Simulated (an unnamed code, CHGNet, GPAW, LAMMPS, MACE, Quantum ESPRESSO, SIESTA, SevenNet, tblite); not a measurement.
**How far do other methods lie from plane waves? Glassy 43SiO2-29B2O3-14K2O-14Al2O3 (mol %) (81 atoms)**

Aim: forces, pressure and gap of glassy 43SiO2-29B2O3-14K2O-14Al2O3 (mol %) (81 atoms) at one geometry, from other programs and methods, against plane-wave PBE.

Results are calculated, not measured.

**1. The structure**

The cell holds 81 atoms (9 Si, 12 B, 6 K, 6 Al and 48 O), with edges of 10.28, 10.28 and 10.28 Å. Recipe: 81 atoms (9 Si, 12 B, 6 K, 6 Al, 48 O) placed at random at 2.31 g/cm³, melted at 3000 K for 20 ps at fixed volume with the Buckingham and Coulomb pair potential of Guillot and Sator (Geochim. Cosmochim. Acta 71, 1249 (2007)) with the boron terms of Wang et al. (J. Non-Cryst. Solids 498, 294 (2018)). Quenched from 3000 K to 300 K at 10 K/ps and fixed volume, held 10 ps at zero pressure. The density is 2.36 g/cm³.

**2. The reference input**

Quantum ESPRESSO 7.5: Kohn-Sham DFT, PBE, SSSP efficiency 1.3.0 pseudopotentials, plane waves. Its input, pw.in:

```
&control
  calculation = 'scf'
  pseudo_dir = './pseudo'
  outdir = './tmp'
  disk_io = 'none'
  tprnfor = .true.
  tstress = .true.
/
&system
  ibrav = 0
  nat = 81
  ntyp = 5
  ecutwfc = 60
  ecutrho = 480
  nosym = .true.
  occupations = 'smearing'
  smearing = 'fd'
  degauss = 0.003675
/
&electrons
  conv_thr = 4.0e-07
  electron_maxstep = 100
  mixing_beta = 0.4
  mixing_mode = 'plain'
  diagonalization = 'david'
/
ATOMIC_SPECIES
Si 28.085 Si.upf
B 10.810 B.upf
K 39.098 K.upf
Al 26.982 Al.upf
O 15.999 O.upf
CELL_PARAMETERS angstrom
10.27958 0.00000 0.00000
0.00000 10.27958 0.00000
0.00000 0.00000 10.27958
ATOMIC_POSITIONS crystal
Si 0.86404 0.04384 0.71813
Si 0.83892 0.44414 0.37712
Si 0.51907 0.11788 0.54162
Si 0.47589 0.16146 0.82876
[... 75 atom lines left out ...]
O 0.65498 0.79777 0.10529
O 0.03049 0.75368 0.56504
K_POINTS gamma
```

```console
$ OMP_NUM_THREADS=1 mpirun -np 4 pw.x -in pw.in > output.txt
```

Run time: 3.3 min. Hardware: 4 MPI ranks of Arm Neoverse V1, shared host; peak memory 3 GiB; 13 min of CPU time.

It converged with an r.m.s. force component of 1.1 eV/Å and a pressure of 0.62 GPa.

Its highest filled and lowest empty levels lie 2.85 eV apart on its k-points.

**3. The other programs**

- CHGNet: machine-learned potential, published weights.
- GPAW 26.7.0: PAW with atomic orbitals (LCAO), plane waves or a real-space grid of spacing h.
- MACE: machine-learned potential, published weights.
- SIESTA 5.4.2: numerical atomic orbitals, whose automatically made sets are far from complete, with PseudoDojo norm-conserving potentials that we converted to its format (checked against plane waves on the same files for H, C, O, Si, Ge and Ca alone); labels give functional, basis size, energy shift and mesh cutoff.
- SevenNet: machine-learned potential, published weights.
- tblite 0.8.0: extended tight binding, driven from Python.

All use the same cell and atoms, and the electronic-structure runs the same k-mesh.

**4. Side by side**

Differences are against the reference: forces as r.m.s. over components, share as that over the reference's r.m.s. force, slope as the fitted ratio of a run's forces to the reference's.

```
                                                 run  Δ force, r.m.s. (meV/Å)  share (%)  slope  Δ pressure (GPa)  Δ gap (eV)  cores  CPU time  memory (GiB)
                                           reference                        -          -      -                 -           -      4    13 min           3.0
                             CHGNet r2SCAN potential                      367       33.5  0.695             -2.98           -      -         -             -
                        GPAW PBE, LCAO dzp, h 0.15 Å                      265       24.2  1.089                 -      -0.136      -         -             -
                        GPAW PBE, LCAO dzp, h 0.18 Å                      269       24.6  1.089                 -      -0.140      -         -             -
  GPAW PBE, LCAO dzp, h 0.18 Å, other mixer settings                      269       24.6  1.089                 -      -0.140      -         -             -
                              GPAW PBE, grid h 0.2 Å                     98.1       8.97  1.032                 -      0.0152      -         -             -
                        MACE MP-0b3 medium potential                      125       11.5  0.933            0.0269           -      -         -             -
SIESTA PBE, DZP, shift 0.01 Ry, mesh 150 Ry (coarse)                      149       13.7  1.049              1.79      -0.148      -         -             -
         SIESTA PBE, DZP, shift 0.01 Ry, mesh 500 Ry                      149       13.6  1.050              1.81      -0.148      -         -             -
 SIESTA PBE, SZ, shift 0.01 Ry, mesh 500 Ry (coarse)                      962       88.0  1.052              15.6      -0.622      -         -             -
                                SevenNet 0 potential                      126       11.5  0.933           -0.0599           -      -         -             -
                                     tblite GFN1-xTB                     1968        180  1.193              3.77           -      -         -             -
```

Rows marked coarse were listed beforehand as settings not expected to be converged; some can still land near the reference.

CPU time is summed over cores on shared hosts, so it is rough.

**5. Findings**

Forces lie from 9.0 % (GPAW PBE, grid h 0.2 Å) to 180 % (tblite GFN1-xTB) of the reference's r.m.s. force of 1.1 eV/Å away from it. Other PBE runs on plane waves or a grid: GPAW PBE, grid h 0.2 Å 9.0 % of the r.m.s. force; potentials, cutoffs or grids differ between them, and this table alone doesn't tell which side is nearer the exact PBE result. The PBE runs in local orbitals, coarse settings apart, differ by 14 % (SIESTA PBE, DZP, shift 0.01 Ry, mesh 500 Ry) to 25 % (GPAW PBE, LCAO dzp, h 0.18 Å, other mixer settings); basis, grid and potentials can all enter. Tight binding differs by 180 % (tblite GFN1-xTB); it is another model, with fitted parameters of its own, and the xTB methods hold dispersion.

Machine-learned potentials differ by 11 % (MACE MP-0b3 medium potential) to 34 % (CHGNet r2SCAN potential); they were trained on other programs' data, some at another functional. Runs with settings chosen to be coarse differ by 14 % (SIESTA PBE, DZP, shift 0.01 Ry, mesh 150 Ry) to 88 % (SIESTA PBE, SZ, shift 0.01 Ry, mesh 500 Ry), their programs' other errors included. From GPAW PBE, LCAO dzp, h 0.18 Å to the finer GPAW PBE, LCAO dzp, h 0.15 Å the share goes from 24.6 to 24.2 %, so the grid isn't what parts these runs from the reference. From SIESTA PBE, DZP, shift 0.01 Ry, mesh 150 Ry to the finer SIESTA PBE, DZP, shift 0.01 Ry, mesh 500 Ry the share goes from 13.7 to 13.6 %, so the grid isn't what parts these runs from the reference. Pressures at PBE, coarse settings apart, lie +1.81 GPa from the reference's. Gaps at PBE, coarse settings apart, lie -0.15 to +0.02 eV from the reference's.

Caveats: Periodic xTB results under one method name differ between programs and library versions. The reference's pressure holds the uncorrected Pulay stress of its 60 Ry basis, so small pressure differences may be the reference's own error. Machine-learned potentials mimic data converged in k, so the reference's own k-point error enters their differences. The quench rate of 10 K/ps is many orders above laboratory rates, so the cell is likely richer in defects and strain than a real sample. The network of bonds at the start is that of the classical potential that made the cell, and needn't be the one that DFT or experiment would give. The reference's stress is far from hydrostatic: its diagonal is 2.4, 0.3, -0.8 GPa, compression counted positive. The electronic-structure runs sample only Γ, in a cell whose shortest periodic width is 10 Å. Where levels are smeared, the DFT runs use Fermi–Dirac occupations at 580 K (0.05 eV), and energies are free energies. The reference's cutoffs and mesh weren't converged further here.

[Logs are printed without paths, hosts, clocks, repeated set-up lines and the standing remarks that a program may print on its own settings, such as how far it seeks lower states.]

[Hosts, paths, dates, database ids (printed as entryN), source tags and the programs' standing remarks are cut or masked in the printed files.]

[Cells were taken only where this reference lay near another plane-wave run.]
